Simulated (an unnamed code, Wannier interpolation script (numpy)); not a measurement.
# Strain and the Hall conductivities of ZrNb

How sensitive is the Hall response of ZrNb to the lattice?

Main program and level: unnamed code; PBE, plane waves, spinors with spin–orbit coupling; Wannier interpolation.

## Step 1: The starting structure

The structure is orthorhombic, space group Cmmm (No. 65). Conventional cell: a = 3.440 Å, b = 4.879 Å, c = 4.869 Å, α = 90.00°, β = 90.00°, γ = 90.00°. Nearest to Zr lie 4 Nb at 2.98 Å and 4 Zr at 2.99 Å. Nearest to Nb lie 4 Zr at 2.98 Å and 4 Nb at 2.99 Å. Farther neighbours are not listed.

The cell is taken from the Materials Project. The cell comes from a database of computed structures and need not be a phase that has been made.

## Step 2: SCF on spinors, the unnamed code

Without spin–orbit coupling the spin Hall conductivity of a non-magnetic crystal vanishes, so the run uses two-component states. It also sets the energy scale for the windows of the Wannier step. A path through the zone is solved too, as a test for the model.

input.yaml

```yaml
crystal:
  lattice:
    - [1.720188, -2.439556, 0.0]
    - [1.720188, 2.439556, 0.0]
    - [0.0, 0.0, 4.869488]
  atoms:
    - { symbol: Zr, position: [0.5, 0.5, 0.5] }
    - { symbol: Nb, position: [0.0, 0.0, 0.0] }
kpoints:
  mp_grid: { grid: [7, 7, 5] }
  band_path:
    path:
      - [0.0, 0.0, 0.0]
      - [-0.5, 0.5, 0.0]
      - [-0.3742997492, 0.6257002508, 0.0]
      - [0.3742997492, 0.3742997492, 0.0]
      - [0.0, 0.0, 0.0]
      - [0.0, 0.0, 0.5]
    npoints: 15
scf:
  occupations: { method: fermi_dirac, width: 0.05 }
  n_extra_bands: 29
  max_iter: 120
hamiltonian:
  xc: pbe
magnetization:
  noncollinear: true
  spin_orbit: true
output:
  write_bands: true
  eigenvalues: true
checkpoint:
  write: ck
```

Run with:

```
> dft run input.yaml --threads 2 --pin off --max-ram 5120MiB --backend cpu --events-out ev --progress --plain --runs-dir out
```

Numbers of over 12 decimals in the logs are rounded to 6 here.

The log of the run:

```text
scf.n_extra_bands = 29 over 25 filled bands (N_el = 25.0): the run solves 54 bands
Engine: dft, aarch64-unknown-linux-gnu
Pseudopotentials: kind: paw_fr
Pseudopotential: Zr, paw_fr, valence charge 12, recommended cutoff 420 eV (normal), Zr.paw#standard-fr
Pseudopotential: Nb, paw_fr, valence charge 13, recommended cutoff 420 eV (normal), Nb.paw#standard-fr
Functional definition: PBE
[...]
k-point 0: bands = [... 21 lower, 14.4922, 16.3246, 16.3246, 16.3763, 16.3763, 16.4993, 16.4993, 17.6133, ... 25 higher]
  k-point 1: bands = [... 21 lower, 14.6276, 16.2425, 16.2425, 16.2849, 16.2849, 16.6939, 16.6939, 16.8449, ... 25 higher]
  k-point 2: bands = [... 21 lower, 14.9673, 15.6453, 15.6453, 15.7860, 15.7860, 16.2317, 16.2317, 17.6034, ... 25 higher]
  k-point 47: bands = [... 21 lower, 13.6723, 14.8200, 14.8200, 15.9640, 15.9640, 17.2361, 17.2361, 17.7963, ... 25 higher]
[key lines of the parts left out:]
SCF converged after 9 iterations
Magnetization: |M| = 0.0000 μB,  M = (+0.0000, +0.0000, +0.0000) μB
Free energy (F): -8737.725599 eV
Fermi energy:    15.600429 eV
```

It took 36 s on 2 threads of Arm Neoverse N1, shared host; peak memory 0.53 GiB.

This step gave:

```
Fermi energy : 15.60 eV
```

The run, held to time reversal, converged; its Fermi energy lies at 15.60 eV on this program's zero.

## Step 3: Overlaps and projections

The dense sums are done on a tight-binding model made from this coarse mesh. The frozen window covers the Fermi energy, where the model has to be best; the outer window reaches high to give the trial orbitals states to project on.

Trial orbitals: Zr 5s, Zr 5p, Zr 4d, Nb 5s, Nb 5p and Nb 4d (36 spinor functions). The windows are counted from the Fermi energy of the run before: outer to 33.3 eV above it, frozen to 3.0 eV.

input.yaml, the sections that differ from step 2:

```yaml
kpoints:
  mp_grid: { grid: [7, 7, 5] }
checkpoint:
  read: ck
output:
  wannier:
    kmesh: [5, 5, 3]
    projections:
      - { species: Zr, l: s, shell: 5 }
      - { species: Zr, l: p, shell: 5 }
      - { species: Zr, l: d, shell: 4 }
      - { species: Nb, l: s, shell: 5 }
      - { species: Nb, l: p, shell: 5 }
      - { species: Nb, l: d, shell: 4 }
    seedname: w
    disentanglement: { window: [9.89, 48.89], frozen_window: [9.89, 18.6] }
# crystal, scf, hamiltonian, magnetization: as in step 2
```

The log of the run:

```text
Zr: the file doesn't list 5p, so it is added from the neutral free atom; the dataset's partial waves leave at most 3.6e-4 of an orbital's norm unspanned inside its sphere
Nb: the file doesn't list 5p, so it is added from the neutral free atom; the dataset's partial waves leave at most 1.7e-3 of an orbital's norm unspanned inside its sphere
[...]
Crystal: 2 atoms, lattice volume = 40.870 Å³
[...]
k-point 0: bands = [... 21 lower, 14.4922, 16.3245, 16.3245, 16.3763, 16.3763, 16.4993, 16.4993, 17.6133, ... 25 higher]
  k-point 1: bands = [... 21 lower, 14.6276, 16.2425, 16.2425, 16.2849, 16.2849, 16.6939, 16.6939, 16.8449, ... 25 higher]
  k-point 2: bands = [... 21 lower, 14.9673, 15.6453, 15.6453, 15.7860, 15.7860, 16.2317, 16.2317, 17.6034, ... 25 higher]
  k-point 47: bands = [... 21 lower, 13.6723, 14.8200, 14.8200, 15.9640, 15.9640, 17.2361, 17.2361, 17.7963, ... 25 higher]
[key lines of the parts left out:]
SCF converged after 3 iterations
Magnetization: |M| = 0.0000 μB,  M = (+0.0000, +0.0000, +0.0000) μB
Free energy (F): -8737.725599 eV
Fermi energy:    15.600426 eV
```

Wall time 99 s (2 threads); peak memory 0.85 GiB.

The run wrote the overlaps, projections and energies for the next step.

## Step 4: Berry-phase sums

The spin Berry curvature peaks sharply where spin–orbit coupling splits states near the Fermi energy, so the sum is repeated on finer meshes, and a temperature smooths the occupation step.

A script picks the subspace from the projections, lowers the spread by a short descent, and takes spin and orbital operators from the orthonormalised projections. Pairs of states closer than 0.02 eV are damped in the spin and orbital sums (the key broadening serves the optics alone). Meshes are rounded to multiples of the Wannier mesh, and the results are averaged over the point group, which imposes its zeros and equalities. The tops of the windows are set anew from the energies on the Wannier mesh. 

berry.in

```
seed = w
model = projections
fermi_energy = 15.60043
temperature = 300
threads = 2
electrons = 9
meshes = 15 15 9  30 30 18  45 45 27
reduce_mesh = true
outer_window = 9.89 47.89
frozen_window = 9.89 18.60
subspace_iterations = 15
spread_steps = 150
start = atomic
broadening = 0.05
bands_file = bands.tsv
path = 0 0 0  -0.5 0.5 0  -0.37429975 0.62570025 0  0.37429975 0.37429975 0  0 0 0  0 0 0.5
check_window = 1.5
```

Run with:

```
> python berry.py berry.in
```

The log of the run:

```text
Wannier interpolation of Berry-phase quantities

 bands 86, functions 36, k-points 75 (5 5 3), neighbours 8
 states in the outer window: 60 to 68; frozen: 10 to 18
 subspace: Omega_I = 40.3955 A^2 after 15 iterations; least singular value of the projections 4.25e-02; spread descent 141 steps; share on the trial orbitals 0.9882
 total spread 49.0094 A^2
   n      centre (A)                     spread (A^2)
   1    1.7201   -0.6719    1.7746     1.5262
   2    1.7201   -0.6721    3.0946     1.5262
   3    1.7201   -0.6725    3.0943     1.5261
   4    1.7201   -0.6722    1.7748     1.5262
   5    2.6717    0.0000    2.4348     1.5133
   6    2.6717    0.0000    2.4347     1.5133
[...]
sums are averaged over 16 operations of the point group (8 with time reversal)
 Fermi level of the model for 9 electrons at 300 K: 15.6354 eV (+35 meV from the typed one)

 bands on the path within 1.5 eV of the Fermi level: miss against the run's own, r.m.s. 27.9 meV, largest 163 meV (1038 levels)
 model ready after 42 s

 anomalous Hall conductivity at the Fermi level (S/cm)
   mesh            T = 0: yz          zx          xy    |  T: yz          zx          xy       seconds   points summed
   15   15    9          0.0         0.0         0.0  |         0.0         0.0         0.0       6.8      2025
   30   30   18          0.0         0.0         0.0  |         0.0         0.0         0.0      12.5      3900
   45   45   27          0.0         0.0         0.0  |         0.0         0.0         0.0      28.4      9375
 mesh 15 15 9: spin Hall z:xy x:yz y:zx      33.7    -156.4     132.3; orbital    4074.7    3500.5    3798.0; Nernst   0.000   0.000   0.000
 mesh 30 30 18: spin Hall z:xy x:yz y:zx      15.6    -154.3     -38.1; orbital    3431.4    3593.0    3767.6; Nernst   0.000   0.000   0.000
 mesh 45 45 27: spin Hall z:xy x:yz y:zx     -19.4    -130.8     -30.3; orbital    3591.7    3489.6    3878.3; Nernst   0.000   0.000   0.000
 largest part removed by the averaging on the shifted mesh 15 15 9 (noise of model and mesh): ahc 103, shc 54, ohc 477

 at the Fermi level, T = 300 K: states below 9.003, density of states 3.999 /eV a cell
[...]
plasma energies xx yy zz (eV):    7.566    7.372    7.356
[...]
spin Hall conductivity ((hbar/e) S/cm); rows current, columns field
   x         0.0        0.0        0.0
             0.0        0.0     -130.8
             0.0      137.2        0.0
   y         0.0        0.0       43.8
             0.0        0.0        0.0
           -30.3        0.0        0.0
   z         0.0      -19.4        0.0
            22.6        0.0        0.0
             0.0        0.0        0.0
 orbital (atom-centred) Hall conductivity ((hbar/e) S/cm); rows current, columns field
   x         0.0        0.0        0.0
             0.0        0.0     3489.6
             0.0    -3584.7        0.0
   y         0.0        0.0    -3412.4
             0.0        0.0        0.0
          3878.3        0.0        0.0
   z         0.0     3591.7        0.0
         -4094.3        0.0        0.0
             0.0        0.0        0.0
[...]
done after 90 s
```

The job ended after 90 s (2 threads; peak memory 0.41 GiB).

Counting electrons on the dense mesh moves the Fermi energy by +35 meV from the typed one; the mesh and smearing of the self-consistent run and the miss of the model all enter. All sums of the script use the moved value.

The model follows the run's bands within 1.5 eV of the Fermi energy to 28 meV r.m.s. and 163 meV at worst, inside the 50 and 400 meV that were set as limits.

On the meshes from coarse to fine the spin Hall component z:xy at 300 K reads 34, 16 and -19 (hbar/e) S/cm. The value is small, and the last step changes it by about 35.

T = 300 K, mesh [45, 45, 27]. Table of spin Hall conductivity by shift of the Fermi energy, zero at the neutral filling; values in (hbar/e) S/cm:

```tsv
shift of the Fermi energy (eV)	z:xy	x:yz	y:zx
-1.50	280	202	265
-1.40	238	190	242
-1.30	276	266	254
-1.20	536	344	408
-1.10	348	270	344
-1.00	69.4	59.8	214
-0.90	-75.4	-84.7	115
-0.80	-95.1	-144	-3
-0.65	-227	-182	-199
-0.55	-212	-381	-316
-0.45	-295	-354	-381
-0.35	-267	-319	-429
-0.25	-342	-356	-539
-0.15	-181	-262	-335
-0.05	-35.2	-160	-83.5
0.00	-19.4	-131	-30.3
0.05	-42.7	-113	16.2
0.15	-141	-48.3	53.7
0.25	-351	-31	16.5
0.35	-425	-7.2	-38.5
0.45	-295	11.8	-52.7
0.55	-140	-29.7	-91.6
0.65	-187	-132	-235
0.80	-415	-329	-422
0.90	-379	-371	-498
1.00	-266	-296	-421
1.10	-213	-201	-348
1.20	-244	-158	-237
1.30	-265	-226	-188
1.40	-249	-225	-198
1.50	-178	-235	-159
```

## Step 5: Self-consistent run, the unnamed code

The cell is changed (volume strain -0.060, counted from the unstrained cell), and the chain is run anew.

The cell differs from the one that the last finished run ended in (a 2.985 → 2.924 Å, b 2.985 → 2.924 Å, c 4.869 → 4.770 Å).

input.yaml, the sections that differ from step 3:

```yaml
crystal:
  lattice:
    - [1.68507227, -2.38975517, 0.0]
    - [1.68507227, 2.38975517, 0.0]
    - [0.0, 0.0, 4.7700828]
  atoms:
    - { symbol: Zr, position: [0.5, 0.5, 0.5] }
    - { symbol: Nb, position: [0.0, 0.0, 0.0] }
kpoints:
  mp_grid: { grid: [8, 8, 5] }
  band_path:
    path:
      - [0.0, 0.0, 0.0]
      - [-0.5, 0.5, 0.0]
      - [-0.3742997493, 0.6257002507, 0.0]
      - [0.3742997493, 0.3742997493, 0.0]
      - [0.0, 0.0, 0.0]
      - [0.0, 0.0, 0.5]
    npoints: 15
output:
  write_bands: true
  eigenvalues: true
checkpoint:
  write: ck
# scf, hamiltonian, magnetization: as in step 3
```

Run with:

```
> dft run input.yaml --threads 2 --pin off --max-ram 5120MiB --backend cpu --events-out ev --progress --plain --runs-dir out
```

The log of the run:

```text
[...]
Crystal: 2 atoms, lattice volume = 38.417 Å³
Basis set: ecut = 420 eV, 753 PW (Γ)
Bands: 54, of which v1, the nominal top of the filled ones, is band 25 counted from 1 (24 counted from 0)
Symmetry: 8 space group operations + 8 with time reversal
[...]
k-points: 63 of 320
Projection manifold: j_resolved (fully-relativistic pseudo-atomic orbitals)
[...]
k-point 0: bands = [... 21 lower, 15.5048, 17.4877, 17.4877, 17.5412, 17.5412, 17.6691, 17.6691, 19.0752, ... 25 higher]
  k-point 1: bands = [... 21 lower, 15.6507, 17.3955, 17.3955, 17.4511, 17.4511, 17.8871, 17.8871, 18.2139, ... 25 higher]
  k-point 2: bands = [... 21 lower, 16.0198, 16.8342, 16.8342, 16.8873, 16.8873, 17.3960, 17.3960, 18.8847, ... 25 higher]
  k-point 62: bands = [... 21 lower, 14.6185, 16.0480, 16.0480, 17.0431, 17.0431, 18.4296, 18.4296, 19.0549, ... 25 higher]
[key lines of the parts left out:]
SCF converged after 8 iterations
Magnetization: |M| = 0.0000 μB,  M = (+0.0000, +0.0000, +0.0000) μB
Free energy (F): -8737.708402 eV
Fermi energy:    16.769236 eV
```

Elapsed: 37 s, on 2 threads; peak memory 0.56 GiB; 73 s of CPU time.

Read from the output:

```
Fermi energy : 16.77 eV
```

The run, held to time reversal, converged; its Fermi energy lies at 16.77 eV on this program's zero.

## Step 6: The Wannier set

The Wannier step is made anew for this run.

Trial orbitals: Zr 5s, Zr 5p, Zr 4d, Nb 5s, Nb 5p and Nb 4d (36 spinor functions). The windows are counted from the Fermi energy of the run before: outer to 34.7 eV above it, frozen to 3.0 eV.

input.yaml, the sections that differ from step 5:

```yaml
kpoints:
  mp_grid: { grid: [8, 8, 5] }
checkpoint:
  read: ck
output:
  wannier:
    kmesh: [5, 5, 3]
    projections:
      - { species: Zr, l: s, shell: 5 }
      - { species: Zr, l: p, shell: 5 }
      - { species: Zr, l: d, shell: 4 }
      - { species: Nb, l: s, shell: 5 }
      - { species: Nb, l: p, shell: 5 }
      - { species: Nb, l: d, shell: 4 }
    seedname: w
    disentanglement: { window: [10.96, 51.46], frozen_window: [10.96, 19.77] }
# crystal, scf, hamiltonian, magnetization: as in step 5
```

The log of the run:

```text
[...]
Crystal: 2 atoms, lattice volume = 38.417 Å³
Basis set: ecut = 420 eV, 753 PW (Γ)
Bands: 54, of which v1, the nominal top of the filled ones, is band 25 counted from 1 (24 counted from 0)
Symmetry: 8 space group operations + 8 with time reversal
[...]
k-points: 63 of 320
Projection manifold: j_resolved (fully-relativistic pseudo-atomic orbitals)
[...]
k-point 0: bands = [... 21 lower, 15.5049, 17.4877, 17.4877, 17.5412, 17.5412, 17.6691, 17.6691, 19.0752, ... 25 higher]
  k-point 1: bands = [... 21 lower, 15.6507, 17.3954, 17.3954, 17.4511, 17.4511, 17.8871, 17.8871, 18.2139, ... 25 higher]
  k-point 2: bands = [... 21 lower, 16.0198, 16.8342, 16.8342, 16.8873, 16.8873, 17.3960, 17.3960, 18.8847, ... 25 higher]
  k-point 62: bands = [... 21 lower, 14.6185, 16.0480, 16.0480, 17.0431, 17.0431, 18.4296, 18.4296, 19.0549, ... 25 higher]
[key lines of the parts left out:]
SCF converged after 3 iterations
Magnetization: |M| = 0.0000 μB,  M = (+0.0000, +0.0000, +0.0000) μB
Free energy (F): -8737.708403 eV
Fermi energy:    16.769234 eV
```

Elapsed: 95 s, on 2 threads; peak memory 0.84 GiB.

The run wrote the overlaps, projections and energies for the next step.

## Step 7: Interpolation on dense meshes

The script again builds its own model from the overlaps and sums it.

berry.in

```
seed = w
model = projections
fermi_energy = 16.76924
temperature = 300
threads = 2
electrons = 9
meshes = 15 15 9  30 30 18  45 45 27
reduce_mesh = true
outer_window = 10.96 50.66
frozen_window = 10.96 19.77
subspace_iterations = 15
spread_steps = 150
start = atomic
l_leaves_out = 2 5  # p shells of the metals
broadening = 0.2
bands_file = bands.tsv
path = 0 0 0  -0.5 0.5 0  -0.37429975 0.62570025 0  0.37429975 0.37429975 0  0 0 0  0 0 0.5
check_window = 1.5
```

Run with:

```
> python berry.py berry.in
```

The log of the run:

```text
Wannier interpolation of Berry-phase quantities

 bands 86, functions 36, k-points 75 (5 5 3), neighbours 8
 states in the outer window: 60 to 68; frozen: 10 to 18
 subspace: Omega_I = 39.7413 A^2 after 15 iterations; least singular value of the projections 3.70e-02; spread descent 150 steps; share on the trial orbitals 0.9874
 total spread 48.1317 A^2
   n      centre (A)                     spread (A^2)
   1    0.7438    0.0001    2.3851     1.4848
   2    2.6267    0.0000    2.3850     1.4847
   3    1.6850    0.6621    3.0395     1.5018
   4    1.6851    0.6624    1.7315     1.5017
   5    2.6264    0.0001    2.3851     1.4846
   6    0.7436    0.0000    2.3850     1.4846
[...]
sums are averaged over 16 operations of the point group (8 with time reversal)
 Fermi level of the model for 9 electrons at 300 K: 16.7966 eV (+27 meV from the typed one)

 bands on the path within 1.5 eV of the Fermi level: miss against the run's own, r.m.s. 29.8 meV, largest 97 meV (992 levels)
 model ready after 44 s

 anomalous Hall conductivity at the Fermi level (S/cm)
   mesh            T = 0: yz          zx          xy    |  T: yz          zx          xy       seconds   points summed
   15   15    9          0.0         0.0         0.0  |         0.0         0.0         0.0       6.1      2025
   30   30   18          0.0         0.0         0.0  |         0.0         0.0         0.0      11.0      3900
   45   45   27          0.0         0.0         0.0  |         0.0         0.0         0.0      28.2      9375
 mesh 15 15 9: spin Hall z:xy x:yz y:zx     -12.4    -144.1     128.3; orbital    3424.3    3143.2    3503.8; Nernst   0.000   0.000   0.000
 mesh 30 30 18: spin Hall z:xy x:yz y:zx     -13.8    -144.5      39.0; orbital    3314.8    3626.5    3464.8; Nernst   0.000   0.000   0.000
 mesh 45 45 27: spin Hall z:xy x:yz y:zx     -23.7    -110.8      25.7; orbital    3399.1    3592.1    3011.5; Nernst   0.000   0.000   0.000
 largest part removed by the averaging on the shifted mesh 15 15 9 (noise of model and mesh): ahc 44, shc 69, ohc 636

 at the Fermi level, T = 300 K: states below 9.000, density of states 3.774 /eV a cell
[...]
plasma energies xx yy zz (eV):    8.015    7.864    8.050
[...]
spin Hall conductivity ((hbar/e) S/cm); rows current, columns field
   x         0.0        0.0        0.0
             0.0        0.0     -110.8
             0.0      115.3        0.0
   y         0.0        0.0      -11.4
             0.0        0.0        0.0
            25.7        0.0        0.0
   z         0.0      -23.7        0.0
             9.1        0.0        0.0
             0.0        0.0        0.0
 orbital (atom-centred) Hall conductivity ((hbar/e) S/cm); rows current, columns field
   x         0.0        0.0        0.0
             0.0        0.0     3592.1
             0.0    -4059.0        0.0
   y         0.0        0.0    -4270.8
             0.0        0.0        0.0
          3011.5        0.0        0.0
   z         0.0     3399.1        0.0
         -5312.7        0.0        0.0
             0.0        0.0        0.0
[...]
done after 89 s
```

Wall time 90 s (2 threads); peak memory 0.42 GiB; 2.3 min of CPU time.

Counting electrons on the dense mesh moves the Fermi energy by +27 meV from the typed one; the mesh and smearing of the self-consistent run and the miss of the model all enter. All sums of the script use the moved value.

The model follows the run's bands within 1.5 eV of the Fermi energy to 30 meV r.m.s. and 97 meV at worst, inside the 50 and 400 meV that were set as limits.

On the meshes from coarse to fine the spin Hall component z:xy at 300 K reads -12, -14 and -24 (hbar/e) S/cm. The value is small, and the last step changes it by about 10.

(Continued in part 2 of 2.)

[Logs and program files are shortened in this print: banners, set-up blocks, solver, clock and traceback lines can be left out without a mark of their own.]

[Logs are printed without paths, hosts, clocks, repeated set-up lines and the standing remarks that a program may print on its own settings, such as how far it seeks lower states.]

[Hosts, paths, dates, database ids (printed as entryN), source tags and the programs' standing remarks are cut or masked in the printed files.]

[Where a cell is said to come from a database of computed structures, the database is the Materials Project.]

[Lattice constants of own cells that a recipe calls measured were typed without a cited source.]
